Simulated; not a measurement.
# The complex V_Ca-P_O in CaO (Fm-3m) at charge 0, part 2 of 2

Wanted: the geometry of V_Ca-P_O at charge 0 in CaO (Fm-3m), and the states that it brings. We take a cell of 32 host atoms with 1 site emptied and P put on another atom's site.

Plane-wave PAW DFT, PBEsol; relaxation and single points of a defect supercell.

So far. Step 2 (Relaxation, PBEsol): Among the atoms that came to bonding distance: O18–P17 1.77 Å (from 3.37).

### 3. Single point

Level of this step: plane-wave PAW DFT, PBEsol; single point of a neutral defect supercell on the structure relaxed with PBEsol.

This run also reports how far each state near the gap is spread, and the spin density at the nuclei.

Contents of q0_M1.point/input.yaml:

```yaml
crystal:
  checkpoint: "../q0_M1.relax.run"
  host: checkpoint
basis:
  ecutwfc: 420
  xc_grid: 2
hamiltonian:
  xc: pbesol
kpoints:
  mp_grid: { grid: [1, 1, 1], shift: [0.25, 0.25, 0.25] }
magnetization:
  spin_polarized: true
  initial_magnetization: 1
  spin_locking: { lock_magnetization: hard }
scf:
  occupations: { method: fermi_dirac, width: 0.01 }
  max_iter: 60
output:
  forces: true
  eigenvalues: true
  charged_corrections:
    epsilon: 3.86
    static_epsilon: 15.74
    defect_position: [0.125, 0.375, 0.25]
  eigenstates: { localisation: true }
  populations: true
  efg: {}
  band_densities: [{ bands: [v1, v1] }, { bands: [c1, c1] }]
  write_density: true
  write_potential: true
  volumetric_format: npy
checkpoint:
  read: "../q0_M1.relax.run"
  write: "../q0_M1.point.run"
  compress: false
  write_wavefunctions: false
  write_every: 100000
```

Launch:

```bash
$ dft run input.yaml --threads 2 --pin off --max-ram 3768MiB --backend cpu --events-out ev --progress --plain --runs-dir out
```

Numbers of over 12 decimals in the logs are rounded to 6 here.

What it wrote:

```text
[...]
crystal.checkpoint: the structure is that of <dir>, a `relax` run, at its step 17: its result, under pbesol at a charge of 0 e; 31 atoms read, 0 with a starting moment; crystal.structure_sha256 for this input is
[...]
Crystal: 31 atoms, lattice volume = 433.344 Å³
Basis set: ecut = 420 eV, 8391 PW (Γ), exchange–correlation on 120×120×120 points (8 copies of the dense FFT grid, shifted against one another)
Bands: 154, of which v1, the nominal top of the filled ones, is band 123 counted from 1 (122 counted from 0)
Symmetry: 1 space group operations
[...]
k-points: 1
[...]
Stability of the state it starts from, as read at its close in the collinear treatment: not read negative (Ritz values of 1 − χ₀K, real part plus size of imaginary part, from 1.1 to 1.4, by its mixing steps under no symmetry); [...]
Starting moments: Σ|m| = 1 μB on 31 of 31 sites; this step starts from the density that it was given
[...]
iter 1 solved again at ethr=4.27e-12 eV; its pass at ethr=3.10e-3 eV (dr2=1.05e-8 eV) is discarded
[...]
SCF iter   2: F=-36107.438427 eV  HF=-36107.438427 eV  |F-HF|=3.91e-9  |Δ(HF+E_count)|=   2.76e-9  Δρ=7.27e-7 (↑7.27e-7 ↓7.26e-7)  dr2=5.87e-9  dr2_m=1.97e-10  M=1.000 μB ∫|m|=1.106 μB  ethr=4.26e-12  ⟨swp⟩=7.0  Hψ=1212  notcnv=0
SCF 1 converged in 2 iterations: F = -36107.438427 eV  dr2 = 5.87e-9
[...]
SCF converged after 2 iterations
Magnetization: 1.0000 μB (123.0000 up, 122.0000 down)
Absolute magnetization: 1.1107 μB (∫|ρ↑−ρ↓|, with the PAW one-centre terms)
[...]
Per-site moments (μB) at R_I (Å): [(0.00602307, 0.941414), (0.00306028, 0.955577), (0.00599877, 0.941519), [... 28 left out ...]
Free energy (F): -36107.438427 eV
[...]
Internal energy: -36107.438427 eV  (E = F + TS)
E sigma→0 (E₀):  -36107.438427 eV
Fermi energy:    10.162191 (↑ 10.473258, ↓ 9.865073) eV
[...]
--- Forces (eV/Å), atoms counted from 1 ---
  atom   1  Ca    -0.00165083     0.00364507    -0.00108244
  atom   2  Ca     0.00376043    -0.00020910     0.00277621
  atom   3  Ca     0.00138143     0.00210951    -0.00031387
  [... 2 atoms left out ...]
  atom   6  Ca    -0.00014342    -0.00166083     0.00035550
  [... 4 atoms left out ...]
  atom  11  Ca     0.00420007    -0.00112186    -0.00336140
  [... 1 atom left out ...]
  atom  13  Ca     0.00226147     0.00527862     0.00764855
  [... 3 atoms left out ...]
  atom  17  P     -0.00179184    -0.01393864     0.00179267
  atom  18  O     -0.00303702     0.00935619    -0.00201195
  [... 2 atoms left out ...]
  atom  21  O      0.01369019    -0.00360192    -0.00583726
  [... 1 atom left out ...]
  atom  23  O     -0.01169464    -0.00019005    -0.00372451
  [... 2 atoms left out ...]
  atom  26  O      0.00071121     0.00189277     0.00183179
  [... 5 atoms left out ...]
  max |Σ_I F_I| component: 2.17e-5 eV/Å
--- PAW observables at the nuclei: V_zz in 10²¹ V/m², potentials from the cell's mean, atoms counted from 1 ---
  atom   1  Ca V_zz =    +2.181739   η = 0.7523   by run symmetry: allowed
            electrostatic potential = -2216.939375 V   contact ρ = 41139.325374 e/Å³   contact ρ_s (e/Å³): all electrons +0.152802, valence +0.160704
  [... 2 lines on atoms farther from the defect left out ...]
  atom   3  Ca V_zz =    +2.185675   η = 0.7466   by run symmetry: allowed
[...]
atom   6  Ca V_zz =    +3.555342   η = 0.6233   by run symmetry: allowed
[...]
atom  11  Ca V_zz =    -0.847703   η = 0.4361   by run symmetry: allowed
[...]
atom  13  Ca V_zz =    -1.251263   η = 0.3203   by run symmetry: allowed
[...]
atom  17  P  V_zz =   +13.427950   η = 0.7910   by run symmetry: allowed
[...]
atom  18  O  V_zz =    +8.361342   η = 0.2366   by run symmetry: allowed
[...]
atom  21  O  V_zz =    -2.132216   η = 0.3121   by run symmetry: allowed
[...]
atom  23  O  V_zz =    -2.123749   η = 0.3161   by run symmetry: allowed
[...]
atom  26  O  V_zz =    -0.893037   η = 0.1228   by run symmetry: allowed
[...]
--- Band table (eV) ---
[...]
--- Löwdin populations: 31 sites ---
  site symbol       q [e]    m [muB]
     0     Ca      8.3887     0.0079
     1     Ca      8.3588    -0.0004
     2     Ca      8.3887     0.0079
  [... 2 atoms left out ...]
     5     Ca      8.3670    -0.0031
  [... 4 atoms left out ...]
    10     Ca      8.3614     0.0006
  [... 1 atom left out ...]
    12     Ca      8.3683    -0.0015
  [... 3 atoms left out ...]
    16      P      5.1780     0.6544
    17      O      6.9949     0.0629
  [... 2 atoms left out ...]
    20      O      7.2657     0.0992
  [... 1 atom left out ...]
    22      O      7.2654     0.0995
  [... 2 atoms left out ...]
    25      O      7.3033    -0.0017
  [... 5 atoms left out ...]
  spilling = 0.020964 (of n_electrons = 245.000000)
--- Band densities, each state counted as filled ---
  window                                       electrons  max residual (eV)  cut levels
  bands: [v1, v1]                    1.000000 + 1.000000             1.1e-5           0
  bands: [c1, c1]                    1.000000 + 1.000000             1.2e-5           0
```

Elapsed: 30 s, on 2 threads of Arm Neoverse N1, shared host; peak memory 0.95 GiB.

States next to the filling edge at the first k-point, on the run's own zero (eigenstates.tsv). The participation number counts the atoms that a state is spread over, of 31; bands count from 0.

| spin | band | energy (eV) | occupation | participation | largest share on | share |
| --- | --- | --- | --- | --- | --- | --- |
| down | 116 | 6.870 | 1.00 | 11.5 | O26 | 0.18 |
| down | 117 | 6.888 | 1.00 | 7.2 | O21 | 0.24 |
| down | 118 | 6.896 | 1.00 | 8.1 | O21 | 0.22 |
| down | 119 | 7.120 | 1.00 | 2.3 | O26 | 0.65 |
| down | 120 | 7.736 | 1.00 | 4.1 | O21 | 0.34 |
| down | 121 | 9.187 | 1.00 | 4.5 | P17 | 0.44 |
| down | 122 | 10.543 | 0.00 | 4.1 | P17 | 0.46 |
| down | 123 | 11.270 | 0.00 | 10.5 | P17 | 0.19 |
| down | 124 | 11.818 | 0.00 | 13.3 | P17 | 0.19 |
| down | 125 | 12.461 | 0.00 | 17.7 | Ca12 | 0.12 |
| down | 126 | 12.628 | 0.00 | 20.2 | Ca12 | 0.13 |
| up | 117 | 6.856 | 1.00 | 9.7 | O27 | 0.15 |
| up | 118 | 6.878 | 1.00 | 7.1 | O26 | 0.26 |
| up | 119 | 7.103 | 1.00 | 2.4 | O26 | 0.64 |
| up | 120 | 7.528 | 1.00 | 4.2 | O21 | 0.34 |
| up | 121 | 9.012 | 1.00 | 4.3 | P17 | 0.45 |
| up | 122 | 9.781 | 1.00 | 3.8 | P17 | 0.47 |
| up | 123 | 11.166 | 0.00 | 9.9 | P17 | 0.21 |
| up | 124 | 11.744 | 0.00 | 13.3 | P17 | 0.19 |
| up | 125 | 12.420 | 0.00 | 17.3 | Ca6 | 0.12 |
| up | 126 | 12.599 | 0.00 | 20.1 | Ca12 | 0.13 |
| up | 127 | 12.665 | 0.00 | 23.0 | Ca5 | 0.09 |

Under PBEsol at one point at (¼, ¼, ¼), the highest filled state is spin up, spread over 4 of 31 atoms, and the lowest empty one, 0.76 eV above it, is spin down, spread over 4 of 31 atoms.

Valence electrons by atom (Löwdin), nearest atoms first, with the excess over far atoms of the same element, which can also hold differences between inequivalent host sites (the log counts sites from 0):

| atom | distance from the centre (Å) | electrons | excess |
| --- | --- | --- | --- |
| P17 | 0.90 | 5.178 | - |
| O18 | 2.49 | 6.995 | -0.310 |
| Ca3 | 2.76 | 8.389 | 0.028 |
| Ca1 | 2.77 | 8.389 | 0.028 |
| Ca6 | 2.79 | 8.367 | 0.006 |
| O26 | 2.79 | 7.303 | -0.002 |
| O23 | 2.82 | 7.265 | -0.040 |
| O21 | 2.83 | 7.266 | -0.040 |

The largest moments in the atoms' spheres: P17 0.15, O23 0.10, O21 0.10, O18 0.05, Ca5 0.01, Ca1 0.01 μB.

Contact couplings A = (2/3) μ0 ge μB gN μN ρs / (2S h), for each element's most abundant magnetic isotope:

| atom | isotope | distance from the centre (Å) | contact spin density (e/Å³) | A (MHz) |
| --- | --- | --- | --- | --- |
| P17 | 31P | 0.90 | 0.260 | 69.8 |
| O23 | 17O | 2.82 | 0.744 | -66.8 |
| O21 | 17O | 2.83 | 0.741 | -66.6 |
| Ca5 | 43Ca | 4.89 | 0.626 | -28.0 |
| Ca1 | 43Ca | 2.77 | 0.153 | -6.8 |
| Ca3 | 43Ca | 2.76 | 0.153 | -6.8 |
| O19 | 17O | 4.93 | 0.0300 | -2.7 |
| Ca12 | 43Ca | 3.64 | -0.0598 | 2.7 |
| O28 | 17O | 3.63 | 0.0235 | -2.1 |
| O30 | 17O | 3.62 | 0.0234 | -2.1 |

Spin density in the ab plane at fractional z = 0.250, through the centre, with atoms of Ca and P and O within 0.45 Å of it.

Values in e/Å³, 12 rows by 16 columns, each cell a mean:
```
0.00 0.00 0.00 0.00 0.00 0.00 0.00 0.00 0.00 0.00 0.00 0.00 0.00 0.00 0.00 0.00
0.00 0.00 0.00 0.00 0.00 0.00 0.00 0.00 0.00 0.00 0.00 0.00 0.00 0.00 0.00 0.00
0.00 0.00 0.00 0.00 0.00 0.00 0.00 0.00 0.00 0.00 0.00 0.00 0.00 0.00 0.00 0.00
0.00 0.00 0.00 0.00 0.00 0.00 0.00 0.00 0.00 0.00 0.00 0.00 0.00 0.00 0.00 0.00
0.01 0.02 0.05 0.04 0.01 0.00 0.00 0.00 0.00 0.00 0.00 0.00 0.00 0.00 0.00 0.00
0.04 0.13 0.18 0.07 0.00 0.00 0.00 0.00 0.00 0.00 0.00 0.00 0.00 0.00 0.00 0.01
0.06 0.12 0.07 0.00 0.01 0.00 0.00 0.00 0.00 0.00 0.00 0.00 0.01 0.00 0.01 0.02
0.02 0.01 0.00 0.01 0.01 0.00 0.00 0.00 0.00 0.00 0.00 0.00 0.00 0.00 0.01 0.01
0.00 0.00 0.00 0.01 0.00 0.00 0.00 0.00 0.00 0.00 0.00 0.00 0.00 0.00 0.00 0.00
0.00 0.00 0.00 0.00 0.00 0.00 0.00 0.00 0.00 0.00 0.00 0.00 0.00 0.00 0.00 0.00
0.00 0.00 0.00 0.00 0.00 0.00 0.00 0.00 0.00 0.00 0.00 0.00 0.00 0.00 0.00 0.00
0.00 0.00 0.00 0.00 0.00 0.00 0.00 0.00 0.00 0.00 0.00 0.00 0.00 0.00 0.00 0.00
```
Columns run along a (8.3 Å), rows up along b (8.3 Å). Atoms in or near the plane, at fractional coordinates: Ca at (0.00, 0.75), Ca at (0.49, 0.25), Ca at (0.75, 0.99), P at (0.14, 0.45), O at (0.24, 0.99), O at (0.52, 0.77), O at (0.74, 0.49).

Valence density in the ab plane at fractional z = 0.250, through the centre, with atoms of Ca and P and O within 0.45 Å of it. It is the smooth field of the valence electrons, not physical close to the nuclei.

Values in e/Å³, 12 rows by 16 columns, each cell a mean:
```
0.1 0.2 0.9 3.8 3.1 0.6 0.1 0.1 0.1 0.2 1.2 4.2 3.7 0.8 0.1 0.1
0.7 0.5 0.3 0.5 0.3 0.1 0.1 0.3 1.1 1.1 0.6 0.6 0.3 0.1 0.1 0.3
4.8 1.7 0.2 0.1 0.0 0.1 0.3 2.3 6.0 3.0 0.4 0.1 0.0 0.1 0.7 3.6
3.4 0.7 0.1 0.1 0.1 0.1 0.3 1.6 2.3 0.8 0.1 0.1 0.1 0.2 1.4 4.2
0.2 0.1 0.2 0.3 0.3 0.1 0.1 0.2 0.1 0.1 0.1 0.3 0.6 0.4 0.4 0.5
0.1 0.4 0.6 0.7 0.6 0.2 0.1 0.0 0.0 0.1 0.5 3.3 4.4 1.2 0.2 0.1
0.3 0.6 0.6 0.6 0.4 0.1 0.0 0.0 0.1 0.2 1.0 3.8 2.9 0.5 0.1 0.1
0.2 0.4 0.4 0.3 0.1 0.1 0.1 0.4 0.8 0.5 0.3 0.4 0.3 0.1 0.1 0.1
0.1 0.1 0.1 0.1 0.0 0.1 0.8 3.9 4.9 1.6 0.2 0.1 0.0 0.0 0.1 0.1
0.1 0.0 0.0 0.0 0.1 0.2 1.5 4.2 3.2 0.6 0.1 0.0 0.0 0.1 0.1 0.1
0.0 0.0 0.1 0.3 0.6 0.4 0.4 0.4 0.2 0.1 0.1 0.3 0.8 0.5 0.1 0.0
0.0 0.1 0.5 3.0 4.4 1.3 0.2 0.1 0.0 0.1 0.6 3.5 4.9 1.9 0.2 0.0
```
Columns run along a (8.3 Å), rows up along b (8.3 Å). Atoms in or near the plane, at fractional coordinates: Ca at (0.00, 0.75), Ca at (0.49, 0.25), Ca at (0.75, 0.99), P at (0.14, 0.45), O at (0.24, 0.99), O at (0.52, 0.77), O at (0.74, 0.49).

Electrostatic potential energy in the ab plane at fractional z = 0.250, through the centre, with atoms of Ca and P and O within 0.45 Å of it. With pseudopotentials it is smooth inside the atoms' cores, unlike the true potential.

Values in eV, 12 rows by 16 columns, each cell a mean:
```
 10  11   4 -25 -18   8  11  11  11   8 -11 -39 -34  -5   9  10
 -4   1   9  10  11  10  10  11   1   1   4  -1   3   9   9   3
-43 -18   6  11  11  11  11 -11 -39 -18  11  11  11   9  -4 -35
-33  -4   9  11  12  13  13  -2 -10   6  11  11  11   7 -14 -40
  4   9   8   6  10  13  13  13  12  10  10  11   8   9   4  -1
 10   2 -23 -29  -2  12  13  12  11  11   9 -19 -29   1  11  11
  9 -10 -39 -29   2  12  13  11  10  10   3 -25 -16   9  12  11
 11   5  -1   6  11  12  10   2  -5   1   9  10  11  11  11  12
 13  12  11  12  12   9  -6 -36 -43 -17   6  11  11  10  11  12
 12  11  10  11  11   7 -15 -39 -31  -3   9  11   9   9  10  11
 10  10  10  11   8   9   4   0   5  10   9   3  -5  -1   7  10
 10  11  10 -17 -29   0  11  10  11   9  -2 -33 -43 -20   4  10
```
Columns run along a (8.3 Å; values clipped at the 3rd and 97th percentile), rows up along b (8.3 Å). Atoms in or near the plane, at fractional coordinates: Ca at (0.00, 0.75), Ca at (0.49, 0.25), Ca at (0.75, 0.99), P at (0.14, 0.45), O at (0.24, 0.99), O at (0.52, 0.77), O at (0.74, 0.49).

From the caveats of place-levels on the PBEsol run of this state at one point at (¼, ¼, ¼), each cut to its opening words:

- charge 0 (1 μB): its alignment with the host at atomic sites is doubtful: the mean over the far sites moves by -0.1788 eV from their farther parts to their nearer, more than [...]
- charge 0 (1 μB): flagged: stability check not made

### 4. What came out

* charge: 0
* total moment: 1.00 μB, locked in the input
* energy gained in the first finished relaxation of this state as set up: 5.81 eV, from the randomly displaced start
* largest displacement from the ideal sites: 1.98 Å
* atoms nearest to the centre: P 0.90, O 2.49, Ca 2.76, Ca 2.77, Ca 2.79, O 2.79, O 2.82, O 2.83 Å
* highest filled state at the first k-point: spin up, spread over 4 of 31 atoms
* lowest empty state at the first k-point: 0.76 eV above it, spin down, spread over 4 of 31 atoms
* largest contact hyperfine coupling: 70 MHz (31P, P17)

In words: At charge 0 the cell relaxes by 5.81 eV from its start (a figure that depends in part on that start) in its first finished relaxation; after the last one (PBEsol) atoms stand up to 1.98 Å from the ideal sites; at the first k-point the highest filled state is spread over 4 of 31 atoms and the lowest empty one lies 0.76 eV above it. place-levels (PBEsol) holds charge 0 at 1 μB, and puts (+1/0) at 3.22 eV (no change of the lowest state) and (0/−1) at 2.73 eV (no change of the lowest state) above the valence top, with a gap of 3.54 eV. The energy fell by 5.813 eV from the randomly displaced start; against the sites as typed, P17 ends farthest off, by 1.98 Å, once the mean shift is taken out. Limits: one k-point off the zone centre stands for the whole zone; the images are only 8.3 Å apart; PBEsol makes the gap too small and tends to spread out bound carriers.

[Logs are printed without paths, hosts, clocks, repeated set-up lines and the standing remarks that a program may print on its own settings, such as how far it seeks lower states.]

[Hosts, paths, dates, database ids (printed as entryN), source tags and the programs' standing remarks are cut or masked in the printed files.]

[A defect's name tells the site on which it was built; relaxed atoms can leave that site.]

[For some hosts the program warned that the k-mesh of the response run may be too coarse for force constants and the static dielectric constant; such warnings are not shown here.]
